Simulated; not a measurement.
# P2Ru (Pnnm): the LDA gap against the wavefunction cutoff

Aim: see how gap, energy and time of P2Ru (Pnnm) follow the wavefunction cutoff.

Calculated with an electronic-structure code; DFT, LDA, plane waves, PAW; PAW set soft_1.

### Step 1. Set-up

Symmetry: Pnnm, No. 58, orthorhombic system. Conventional cell: a = 5.117 Å, b = 5.891 Å, c = 2.871 Å, α = 90.00°, β = 90.00°, γ = 90.00°. Nearest to P lie 1 P at 2.23 Å and 3 Ru at 2.35 to 2.37 Å. Nearest to Ru lie 6 P at 2.35 to 2.37 Å. Farther neighbours are not listed.

The cell and positions come from the Crystallography Open Database and are kept as given unless a step says otherwise.

### Step 2. Wavefunction cutoff: 190 eV

File input.yaml:

```yaml
crystal:
  lattice:
    - [5.1169, 0.0, 0.0]
    - [0.0, 5.8915, 0.0]
    - [0.0, 0.0, 2.8709]
  atoms:
    - { symbol: P, position: [0.1617, 0.3727, 0.0] }
    - { symbol: P, position: [0.8383, 0.6273, 0.0] }
    - { symbol: P, position: [0.6617, 0.1273, 0.5] }
    - { symbol: P, position: [0.3383, 0.8727, 0.5] }
    - { symbol: Ru, position: [0.0, 0.0, 0.0] }
    - { symbol: Ru, position: [0.5, 0.5, 0.5] }
kpoints:
  mp_grid: { grid: [4, 4, 8] }
  band_path:
    path:
      - [0.0, 0.0, 0.0]
      - [0.5, 0.0, 0.0]
      - [0.5, 0.5, 0.0]
      - [0.0, 0.5, 0.0]
      - [0.0, 0.0, 0.5]
      - [0.5, 0.0, 0.5]
      - [0.5, 0.5, 0.5]
      - [0.0, 0.5, 0.5]
      - [0.0, 0.0, 0.25]
      - [0.0, 0.25, 0.25]
    npoints: 1
hamiltonian:
  xc: lda
  pseudopotentials: { kind: paw, paw: { folder: soft_1 }, xc_functional: pbe }
scf:
  occupations: { method: fermi_dirac, width: 0.02 }
  n_extra_bands: 6
  max_iter: 80
output:
  eigenvalues: true
  forces: true
  stress: true
basis:
  ecutwfc: 190.0
```

Started as:

```console
$ dft run input.yaml --threads 2 --pin off --max-ram 92160MiB --backend cuda --events-out ev --progress --plain --runs-dir out --devices 1 --max-vram 13GiB
```

Numbers of over 12 decimals in the logs are rounded to 6 here.

Log:

```text
Warning: basis.ecutwfc = 190 eV is below the records' recommended 420 eV, and the density's cutoff is lower with it unless basis.ecutrho_ratio is high enough to keep the records' density cutoff: compare with a run at a higher cutoff
scf.n_extra_bands = 6 over 26 filled bands (N_el = 52.0): the run solves 32 bands
GPUs: using 1 of 1 available (devices: 1).
Engine: dft, x86_64-unknown-linux-gnu
Pseudopotentials: kind: paw
Pseudopotential: P, paw, valence charge 5, recommended cutoff 420 eV (normal), soft_1/P.paw
Pseudopotential: Ru, paw, valence charge 16, recommended cutoff 420 eV (normal), soft_1/Ru.paw
Functional definition: SPW92
  exchange = slater_x
  correlation = pw_c
device memory: the entry about to start is reckoned to put 1.5 GiB on a device that reports 26.3 GiB free (of which the cap on the GPU budget leaves the run 13.0 GiB)
GPU FFT provider: cuFFT
GPU libraries: cuBLAS 13.8.2, cuFFT 12.4.0, cuSOLVER 12.3.4
Crystal: 6 atoms, lattice volume = 86.547 Å³
Basis set: ecut = 190 eV, 525 PW (Γ)
Bands: 32, of which v1, the nominal top of the filled ones, is band 26 counted from 1 (25 counted from 0)
Symmetry: 8 space group operations
Space group: Pnnm (ITA 58), of the structure as read, at distance tolerance 4.4e-5 Å
k-points: 45 of 128
Non-local potential: P, projectors of the file, l = 0: 2, l = 1: 2, l = 2: 1
Non-local potential: Ru, projectors of the file, l = 0: 3, l = 1: 2, l = 2: 2, l = 3: 1
PAW form: soft (Blöchl's): semilocal exchange-correlation on the pseudo side does not see the compensation charge
PAW frozen core: P, regenerated for the run's functional, and the local potential with it (the file was generated under x = pbe(κ = 0.804, μ = 0.219515), c = pbe(β = 0.066725))
PAW frozen core: Ru, regenerated for the run's functional, and the local potential with it (the file was generated under x = pbe(κ = 0.804, μ = 0.219515), c = pbe(β = 0.066725))
PAW one-centre angular grid: P, 110 points (default); XC on 64 Gauss nodes
PAW one-centre angular grid: Ru, 590 points (default); XC on 64 Gauss nodes
Initial density: superposition of atomic densities (chi_scale 0.1, normalization cell, long waves kept (reshape's long-wave potential 0.00 eV rms))
Initial wavefunctions: pseudopotential atomic-orbital guess
GPU buffer pool allocated for 9720 grid points (all kernels)
GPU transforms: local potential and band sums: pruned to the plane-wave sphere, on 24×27×15
Functional: x = slater, c = lda
SCF iter   1: F=—  HF=-14411.562312 eV  |F-HF|=—  |Δ(HF+E_count)|=         —  Δρ=1.60e-1  dr2=2.36e1  ethr=3.10e-3  ⟨swp⟩=8.3  Hψ=6782  notcnv=0
preconditioner: auto → Resta (q_TF=auto, 2.506 Å⁻¹)  ε∞=9.7  [insulator: Δε(μ)=0.118 eV  Ē_g=8.113 eV  σ=0.020 eV  W_gap=0.90  n_scr=22 (ndim 8)  ℏωp=23.9 eV  f_vac=0.000  D(μ)=0.11/eV (n_scr^D=0)  ε∞_Penn≈9.7]
SCF iter   2: F=—  HF=-14406.596565 eV  |F-HF|=—  |Δ(HF+E_count)|=    4.97e0  Δρ=7.67e-2  dr2=5.01e0  ethr=3.10e-3  ⟨swp⟩=2.7  Hψ=3274  notcnv=0  defer=44
SCF iter   3: F=—  HF=-14405.261331 eV  |F-HF|=—  |Δ(HF+E_count)|=    1.34e0  Δρ=6.38e-3  dr2=4.29e-2  ethr=3.10e-3  ⟨swp⟩=2.4  Hψ=3231  notcnv=0  defer=44
SCF iter   4: F=—  HF=-14405.255671 eV  |F-HF|=—  |Δ(HF+E_count)|=   5.66e-3  Δρ=1.95e-3  dr2=2.57e-3  ethr=8.26e-5  ⟨swp⟩=2.4  Hψ=2320  notcnv=0  defer=44
SCF iter   5: F=—  HF=-14405.254865 eV  |F-HF|=—  |Δ(HF+E_count)|=   8.06e-4  Δρ=2.38e-4  dr2=5.00e-5  ethr=4.95e-6  ⟨swp⟩=2.8  Hψ=2628  notcnv=0  defer=44
SCF iter   6: F=—  HF=-14405.254935 eV  |F-HF|=—  |Δ(HF+E_count)|=   7.02e-5  Δρ=5.28e-5  dr2=2.92e-6  ethr=9.61e-8  ⟨swp⟩=2.1  Hψ=2164  notcnv=0  defer=44
SCF iter   7: F=-14405.254935 eV  HF=-14405.254935 eV  |F-HF|=1.21e-8  |Δ(HF+E_count)|=   3.29e-7  Δρ=6.56e-6  dr2=3.55e-8  ethr=1.92e-10  ⟨swp⟩=7.0  Hψ=6804  notcnv=0
SCF 1 converged in 7 iterations: F = -14405.254935 eV  dr2 = 3.55e-8
[...]
device memory: the entry about to start is reckoned to put 0.5 GiB on a device that reports 26.3 GiB free (of which the cap on the GPU budget leaves the run 13.0 GiB)
NSCF: frozen V_eff on 10 k-points
SCF converged after 7 iterations
Free energy (F): -14405.254935 eV
Harris-Foulkes:  -14405.254935 eV  (|F-HF|=1.21e-8)
Internal energy: -14405.254696 eV  (E = F + TS)
E sigma→0 (E₀):  -14405.254815 eV
Entropy (-TS):   -0.000239 eV (-0.040 meV/atom)
Fermi energy:    13.974184 eV
--- Per-component energies (eV) ---
  E_band       = -285.977397
  E_kinetic    = 1226.628885
  E_local      = -4160.478595  (includes V_loc(G=0)·N_el)
  E_nonlocal   = 916.119975
  E_hartree    = 1505.747222
  E_xc         = -637.393413
  E_vxc        = -688.419853  (∫ρ·V_xc dr)
  E_paw        = -8860.648763  (= ΣΔE_a)
  E_vpaw       = -591.307767  (= ΣTr[D̂ρ^β])
  E_aug_tail   = -0.006302  (compensation charges beyond the density's cutoff)
  E_ewald      = -4396.836480
  E_core_change = 1.612775  (= ΣΔE_core)
  E_smearing   = -0.000239  (= −TS)
  E_closure    = 0.000000  (closes the sum)
  Σ components = -14405.254935   (vs F -14405.254935, Δ=0.00e0)
--- Forces (eV/Å), atoms counted from 1 ---
  atom   1  P      0.15841932     0.02175120    -0.00000000
  atom   2  P     -0.15841932    -0.02175120     0.00000000
  atom   3  P      0.15841932    -0.02175120    -0.00000000
  atom   4  P     -0.15841932     0.02175120     0.00000000
  atom   5  Ru     0.00000000     0.00000000     0.00000000
  atom   6  Ru     0.00000000     0.00000000     0.00000000
  max |Σ_I F_I| component: 8.27e-25 eV/Å
--- Stress (GPa, compression-positive) ---
       -4.401265       0.000000       0.000000
        0.000000      -3.889758      -0.000000
        0.000000      -0.000000      -3.033941
  P = ⅓ Tr σ = -3.7750 GPa (-37.750 kbar)
--- Band table (eV; the first three rows and the last of 45) ---
  k-point 0: bands = [... 22 lower, 12.3388, 12.6617, 12.8378, 13.4037, 15.2459, 16.6914, 16.8485, 17.6005, ... 2 higher]
  k-point 1: bands = [... 22 lower, 12.2781, 12.4742, 12.5179, 13.1755, 14.4382, 15.5544, 16.8446, 17.5947, ... 2 higher]
  k-point 2: bands = [... 22 lower, 12.0562, 12.1459, 12.5581, 12.7665, 14.0349, 14.3822, 16.6386, 16.8298, ... 2 higher]
  k-point 44: bands = [... 22 lower, 11.9576, 11.9576, 13.4297, 13.4297, 14.9769, 14.9769, 16.2792, 16.2792, ... 2 higher]
```

Run time: 5.1 s. Hardware: 1 × NVIDIA H100 80GB HBM3 (shared by 6 runs) with 2 threads of AMD EPYC 7R13 (Zen 3), shared host; peak memory 0.93 GiB; 6.8 s of CPU time.

The column dr2 measures how far the density is from self-consistency, as an energy; F and HF (Harris–Foulkes) agree once it is small.

Numbers from this step:

```yaml
pressure: -3.775 GPa
gap: 0.1224 eV
valence_top_at: T
conduction_bottom_at: k = (0.000, 0.000, 0.250)
least_direct_gap: 0.8624 eV
```

The gap is indirect, with the least direct gap 0.74 eV higher.

### Step 3. Wavefunction cutoff: 290 eV

input.yaml: that of step 2 with these lines changed.

```diff
@@ -31,3 +31,3 @@
 scf:
-  occupations: { method: fermi_dirac, width: 0.02 }
+  occupations: { method: fixed }
   n_extra_bands: 6
@@ -39,2 +39,2 @@
 basis:
-  ecutwfc: 190.0
+  ecutwfc: 290.0
```

Log:

```text
[...]
GPUs: using 1 of 1 available (devices: 1).
[...]
GPU FFT provider: cuFFT
GPU libraries: cuBLAS 13.8.2, cuFFT 12.4.0, cuSOLVER 12.3.4
Crystal: 6 atoms, lattice volume = 86.547 Å³
Basis set: ecut = 290 eV, 953 PW (Γ)
Bands: 32, of which v1, the nominal top of the filled ones, is band 26 counted from 1 (25 counted from 0)
[... 1 set-up line as in the run before ...]
[...]
k-point 0: bands = [... 22 lower, 12.3603, 12.7404, 13.0416, 13.2935, 15.1584, 16.6619, 17.0265, 17.5411, ... 2 higher]
  k-point 1: bands = [... 22 lower, 12.3220, 12.5003, 12.5931, 13.0516, 14.3616, 15.5158, 16.9599, 17.5402, ... 2 higher]
  k-point 2: bands = [... 22 lower, 12.1994, 12.2656, 12.5465, 12.7191, 14.0372, 14.3832, 16.6893, 16.7722, ... 2 higher]
  k-point 44: bands = [... 22 lower, 12.0444, 12.0444, 13.3149, 13.3149, 15.1133, 15.1133, 16.2831, 16.2831, ... 2 higher]
[key lines of the parts left out:]
SCF converged after 8 iterations
Free energy (F): -14424.025977 eV
Fermi energy:    13.625643 eV
P = ⅓ Tr σ = -4.8103 GPa (-48.103 kbar)
```

The job ended after 6 s (1 × NVIDIA H100 80GB HBM3 (shared by 6 runs) with 2 threads; peak memory 0.96 GiB).

Numbers from this step:

```
pressure             : -4.810 GPa
gap                  : 0.4116 eV
valence top at       : T
conduction bottom at : k = (0.000, 0.000, 0.250)
least direct gap     : 0.9377 eV
```

The gap is 0.412 eV, +0.289 eV from the run before at this level.

### Step 4. Wavefunction cutoff: 420 eV (the default)

input.yaml, the sections that differ from step 3:

```yaml
kpoints:
  mp_grid: { grid: [4, 4, 8] }
  band_path:
    path:
      - [[0.0, 0.0, 0.0], [0.5, 0.0, 0.0], [0.5, 0.5, 0.0], [0.0, 0.5, 0.0], [0.0, 0.0, 0.0], [0.0, 0.0, 0.5], [0.5, 0.0, 0.5], [0.5, 0.5, 0.5], [0.0, 0.5, 0.5], [0.0, 0.0, 0.5]]
      - [[0.5, 0.0, 0.0], [0.5, 0.0, 0.5]]
      - [[0.0, 0.5, 0.0], [0.0, 0.5, 0.5]]
      - [[0.5, 0.5, 0.0], [0.5, 0.5, 0.5]]
    npoints: 10
scf:
  occupations: { method: fermi_dirac, width: 0.02 }
  n_extra_bands: 6
output:
  eigenvalues: true
  forces: true
  stress: true
  write_density: true
  write_potential: true
  elf: true
  volumetric_format: npy
# crystal, hamiltonian: as in step 3
# basis: removed
```

Log:

```text
[...]
GPUs: using 1 of 1 available (devices: 1).
[...]
GPU FFT provider: cuFFT
GPU libraries: cuBLAS 13.8.2, cuFFT 12.4.0, cuSOLVER 12.3.4
Crystal: 6 atoms, lattice volume = 86.547 Å³
Basis set: ecut = 420 eV, 1671 PW (Γ)
Bands: 32, of which v1, the nominal top of the filled ones, is band 26 counted from 1 (25 counted from 0)
[... 1 set-up line as in the run before ...]
[...]
k-point 0: bands = [... 22 lower, 12.3714, 12.7511, 13.0517, 13.3159, 15.1493, 16.6596, 17.0372, 17.5378, ... 2 higher]
  k-point 1: bands = [... 22 lower, 12.3322, 12.5061, 12.6037, 13.0595, 14.3536, 15.5135, 16.9713, 17.5368, ... 2 higher]
  k-point 2: bands = [... 22 lower, 12.2085, 12.2753, 12.5288, 12.7050, 14.0451, 14.3877, 16.6973, 16.7695, ... 2 higher]
  k-point 44: bands = [... 22 lower, 12.0503, 12.0503, 13.2975, 13.2975, 15.1306, 15.1306, 16.2853, 16.2853, ... 2 higher]
[key lines of the parts left out:]
SCF converged after 7 iterations
Free energy (F): -14424.770881 eV
Fermi energy:    13.821302 eV
P = ⅓ Tr σ = -5.1525 GPa (-51.525 kbar)
```

It took 8.7 s on 1 × NVIDIA H100 80GB HBM3 (shared by 6 runs) with 2 threads; peak memory 0.99 GiB.

Numbers from this step:

| Quantity | Value |
| --- | --- |
| pressure | -5.153 GPa |
| gap | 0.4555 eV |
| valence top at | T |
| conduction bottom at | k = (0.000, 0.000, 0.250) |
| least direct gap | 0.9482 eV |

The gap is 0.456 eV, +0.044 eV from the run before at this level.

### Step 5. Wavefunction cutoff: 630 eV

input.yaml, the sections that differ from step 4:

```yaml
kpoints:
  mp_grid: { grid: [4, 4, 8] }
  band_path:
    path:
      - [0.0, 0.0, 0.0]
      - [0.5, 0.0, 0.0]
      - [0.5, 0.5, 0.0]
      - [0.0, 0.5, 0.0]
      - [0.0, 0.0, 0.5]
      - [0.5, 0.0, 0.5]
      - [0.5, 0.5, 0.5]
      - [0.0, 0.5, 0.5]
      - [0.0, 0.0, 0.25]
      - [0.0, 0.25, 0.25]
    npoints: 1
scf:
  occupations: { method: fixed }
  n_extra_bands: 6
  max_iter: 80
output:
  eigenvalues: true
  forces: true
  stress: true
basis:
  ecutwfc: 630.0
# crystal, hamiltonian: as in step 4
```

Log:

```text
[...]
GPUs: using 1 of 1 available (devices: 1).
[...]
GPU FFT provider: cuFFT
GPU libraries: cuBLAS 13.8.2, cuFFT 12.4.0, cuSOLVER 12.3.4
Crystal: 6 atoms, lattice volume = 86.547 Å³
Basis set: ecut = 630 eV, 3071 PW (Γ)
Bands: 32, of which v1, the nominal top of the filled ones, is band 26 counted from 1 (25 counted from 0)
[... 1 set-up line as in the run before ...]
[...]
k-point 0: bands = [... 22 lower, 12.3711, 12.7509, 13.0514, 13.3156, 15.1490, 16.6594, 17.0367, 17.5376, ... 2 higher]
  k-point 1: bands = [... 22 lower, 12.3319, 12.5058, 12.6035, 13.0592, 14.3534, 15.5133, 16.9708, 17.5365, ... 2 higher]
  k-point 2: bands = [... 22 lower, 12.2082, 12.2751, 12.5285, 12.7045, 14.0451, 14.3877, 16.6969, 16.7692, ... 2 higher]
  k-point 44: bands = [... 22 lower, 12.0500, 12.0500, 13.2970, 13.2970, 15.1306, 15.1306, 16.2850, 16.2850, ... 2 higher]
[key lines of the parts left out:]
SCF converged after 8 iterations
Free energy (F): -14424.780870 eV
Fermi energy:    13.588548 eV
P = ⅓ Tr σ = -5.1822 GPa (-51.822 kbar)
```

Elapsed: 6.4 s, on 1 × NVIDIA H100 80GB HBM3 (shared by 6 runs) with 2 threads; peak memory 0.96 GiB; 7.7 s of CPU time.

This step gave:

| Item | Value |
| --- | --- |
| pressure | -5.182 GPa |
| gap | 0.4565 eV |
| valence top at | T |
| conduction bottom at | k = (0.000, 0.000, 0.250) |
| least direct gap | 0.9486 eV |

The gap is 0.457 eV, +0.001 eV from the run before at this level.

### Step 6. The series

Differences are against the last row; a negative gap means that bands overlap, and a run with a band path holds that path's time. Times are wall times on 1 × NVIDIA H100 80GB HBM3 (shared by 6 runs) with 2 threads of AMD EPYC 7R13 (Zen 3), shared host, good to a factor of about two.

```csv
wavefunction cutoff,gap (eV),direct gap (eV),gap error (eV),energy error (meV/atom),irreducible k,time
190 eV,0.122,0.862,−0.334,+3254.3,45,5.1 s
290 eV,0.412,0.938,−0.045,+125.8,45,6 s
420 eV,0.456,0.948,−0.001,+1.7,45,8.7 s
630 eV,0.457,0.949,+0.000,+0.0,45,6.4 s
```

### Step 7. Summary of results

| Item | Value |
| --- | --- |
| 190 eV | 0.122 eV |
| 290 eV | 0.412 eV |
| 420 eV | 0.456 eV |
| 630 eV | 0.457 eV |

The gap holds to 0.02 eV from 420 eV on. At 190 eV the gap is off by −0.334 eV and the energy by +3254 meV/atom. The runs have no spin polarisation. For a closed low-spin shell that is the natural state; where a d or f shell is open it is a constraint, and the gap is then not the crystal's own.

[Paths, hosts, dates, memory and timing lines, banners, echoed tables and standing remarks are left out of the program output.]

[Logs are printed without paths, hosts, clocks, repeated set-up lines and the standing remarks that a program may print on its own settings, such as how far it seeks lower states.]

[Runs of the session that timed out or met a known fault of the program may be left out.]

[Cells called generated may have been cut or substituted from an entry of the Crystallography Open Database or the Materials Project.]

[Hosts, paths, dates, database ids (printed as entryN), source tags and the programs' standing remarks are cut or masked in the printed files.]
